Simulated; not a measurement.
# Predicting a coupling of FeO from a short series in isotropic strain

How does one exchange coupling of FeO follow strain? One row of the series is withheld as a test of the fit.

Program: an electronic-structure code. Level of theory: PBEsol with U = 4.5 eV on Fe d; plane-wave spin-polarised DFT, collinear, PAW, exchange couplings from one run's states; PAW set soft_1. Results are calculated unless marked as measured.

In doubt: couplings from runs with rigid moments are approximate, which bears on exchange couplings and what follows from them; warnings of the run leave room for a lower electronic state (in some of the runs), so energies may not be the lowest and differences between runs may mislead.

**1. The starting structure**

Symmetry: I4/mmm, No. 139, tetragonal system. The conventional cell has a = 3.204 Å, b = 3.204 Å, c = 4.167 Å, α = 90.00°, β = 90.00°, γ = 90.00°. Fe has 6 O at 2.08 to 2.27 Å nearest. O has 6 Fe at 2.08 to 2.27 Å nearest. Farther neighbours and most contacts between anions are not listed.

As a file:

```cif
data_structure
_symmetry_space_group_name_H-M 'I4/mmm'
_symmetry_Int_Tables_number 139
_cell_length_a 3.2042
_cell_length_b 3.2042
_cell_length_c 4.1668
_cell_angle_alpha 90.000
_cell_angle_beta 90.000
_cell_angle_gamma 90.000
_cell_volume 42.78
loop_
_atom_site_label
_atom_site_type_symbol
_atom_site_symmetry_multiplicity
_atom_site_Wyckoff_symbol
_atom_site_fract_x
_atom_site_fract_y
_atom_site_fract_z
_atom_site_occupancy
Fe1 Fe 2 a 0.00000 0.00000 0.00000 1
O1 O 2 b 0.00000 0.00000 0.50000 1
```

**2. The reference run**

input.yaml reads:

```yaml
crystal:
  lattice:
    - [2.6281662533, -1.6021035014, 0.0]
    - [2.6281662533, 1.6021035014, 0.0]
    - [-1.3498295265, 0.0, 5.080058609]
  atoms:
    - { symbol: Fe, position: [0.5, 0.5, 0.5], spin: 3.4 }
    - { symbol: Fe, position: [0.0, 0.0, 0.0], spin: -3.4 }
    - { symbol: O, position: [0.75, 0.75, 0.25] }
    - { symbol: O, position: [0.25, 0.25, 0.75] }
magnetization:
  spin_polarized: true
kpoints:
  mp_grid: { grid: [10, 10, 6] }
  band_path:
    path:
      - [0.0, 0.0, 0.0]
      - [-0.3494589233, 0.3494589233, 0.0]
      - [-0.6505410767, -0.3494589233, 0.0]
      - [-0.5, -0.5, 0.0]
      - [0.0, 0.0, 0.0]
      - [-0.5, -0.5, 0.5]
      - [-0.6760821879, -0.3239178121, 0.5]
    npoints: 11
hamiltonian:
  xc: pbesol
  hubbard:
    sites: [{ species: Fe, l: d, u_eff: 4.5, starting_ns: occupation_matrices }]
    projectors: ortho-atomic
  pseudopotentials: { kind: paw, paw: { folder: soft_1 }, xc_functional: pbe }
scf:
  occupations: { method: fermi_dirac, width: 0.05 }
  lower_state_search: "off"
output:
  write_bands: true
  eigenstates:
    nscf_kmesh: { grid: [10, 10, 6] }
    top_band: c44
    exchange_couplings: { magnetic: [{ species: Fe }], moments: rigid }
checkpoint:
  read: ground.run
```

Launch:

```console
> dft run input.yaml --threads 4 --pin off --max-ram 8192MiB --backend cpu --events-out ev --progress --plain --runs-dir out
```

Numbers of over 12 decimals in the logs are rounded to 6 here.

The program printed:

```text
[...]
k-point 1 ↑: bands = [... 18 lower, 9.8310, 10.6151, 10.8050, 11.2300, 13.7961, 15.1983, 15.2828, 15.9517, ... 5 higher]
  k-point 2 ↑: bands = [... 18 lower, 9.5184, 10.9630, 11.1047, 11.2260, 14.6822, 15.1602, 15.2596, 15.8200, ... 5 higher]
  k-point 303 ↓: bands = [... 18 lower, 8.8984, 10.5432, 10.5545, 10.7774, 15.6035, 15.9715, 15.9902, 16.8252, ... 5 higher]
Occupation matrices written to <dir>
[key lines of the parts left out:]
SCF converged after 15 iterations
Magnetization: 0.0000 μB (22.0000 up, 22.0000 down)
Free energy (F): -10015.033521 eV
Fermi energy:    12.553407 eV
```

Run time: 55 s. Hardware: 4 threads of Arm Neoverse V1, shared host; peak memory 1.4 GiB.

The state is antiferromagnetic, the couplings are taken by the formula for rigid moments, and E = −Σ J_ij e_i·e_j over ordered pairs of unit vectors. The series follows the Fe–Fe pairs at 4.17 Å that are the strongest in this run. The other runs scale the cell and the atoms with it by 1 + ε, without relaxing, and converge the same order anew.

**3. The series**

| strain ε (%) | J (meV) | mean-field temperature (K) | largest moment (μB) | cheapest rotation on the mesh | gap |
| --- | --- | --- | --- | --- | --- |
| -4 | -9.295 | 345 | 3.28 | not negative | open |
| -2 | -7.609 | 277 | 3.33 | not negative | open |
| -1 | -6.809 | 247 | 3.36 | not negative | open |
| 0 | -6.053 | 221 | 3.38 | not negative | open |
| +1 | ? | ? | ? | ? | ? |
| +2 | -4.751 | 174 | 3.42 | not negative | open |
| +4 | -3.711 | 137 | 3.46 | not negative | open |

The cheapest rotation is the lowest energy of a small turn of the moments; a negative one marks a state that is not the lowest by its couplings. Wanted: J at strain ε = +1 %.

**4. The fit**

J is a net of several terms, and no law is assured; as a first guess try a power of the distance, |J| ∝ d^(−n), a straight line of ln|J| against ln(1 + ε): ln|J| = a + b ln(1 + ε), with n = −b.

| x = ln(1 + ε) | y = ln\|J\| | x − x̄ | y − ȳ | fit |
| --- | --- | --- | --- | --- |
| -0.04082 | 2.229 | -0.0388 | 0.422 | 2.257 |
| -0.02020 | 2.029 | -0.0182 | 0.221 | 2.018 |
| -0.01005 | 1.918 | -0.00804 | 0.110 | 1.901 |
| 0 | 1.801 | 0.00201 | -0.00732 | 1.785 |
| 0.01980 | 1.558 | 0.0218 | -0.250 | 1.556 |
| 0.03922 | 1.311 | 0.0412 | -0.497 | 1.331 |

With x̄ = -0.002009 and ȳ = 1.808, least squares gives b = Σ(x − x̄)(y − ȳ)/Σ(x − x̄)² = -11.57 and a = ȳ − b x̄ = 1.785. At x = 0.009950 the line gives y = 1.670, so J = -5.31 meV.

**5. Results**

```yaml
j_predicted_by_the_fit: -5.31 meV
j_of_the_withheld_run: -5.37 meV
mean_field_temperature_of_the_withheld_run: 196 K
largest_moment_of_the_withheld_run: 3.40 μB
its_cheapest_rotation_and_gap: not negative, open
```

In words: The fit predicts -5.31 meV, and the withheld run gave -5.37 meV: a miss of 1.0 %. The line holds the rows used within 3 % of J. In 7 of the 7 runs the program gave no Tyablikov temperature (mean unsettled). At constrained moments the reference run gives -4.84 meV for these pairs.

Caveats: Computed site moments are counted inside spheres whose size follows the cell. Couplings at rigid moments can miss size and sign. Atoms were strained with the cell and not relaxed. Temperatures are mean-field values for classical spins, which lie above the model's own transition. Against total energies, these couplings put the other orders at 20 meV («antiferro q=(1/2,1/2,1/2) +−+−», self-consistent 19), 40 meV («antiferro q=(1/2,1/2,0) +−+−», self-consistent 43) and 82 meV («ferro ++», self-consistent 65) a magnetic atom above «antiferro +−» (free energies at a smearing of 0.05 eV; pairs out to 10.0 Å, the last 1 Å of which moves the sums by up to 0.25 meV; q in fractions of the reciprocal vectors of the smallest cell). The cell is a computed entry of a database, at its computed volume; whether it is the phase that this substance takes at low temperature was not checked, so the results belong to this structure alone. The program's own search for lower states was off in the run that this rests on.

[Logs and program files are shortened in this print: banners, set-up blocks, solver, clock and traceback lines can be left out without a mark of their own.]

[Logs are printed without paths, hosts, clocks, repeated set-up lines and the standing remarks that a program may print on its own settings, such as how far it seeks lower states.]

[Hosts, paths, dates, database ids (printed as entryN), source tags and the programs' standing remarks are cut or masked in the printed files.]

[Where a cell is said to come from a database of computed structures, the database is the Materials Project.]
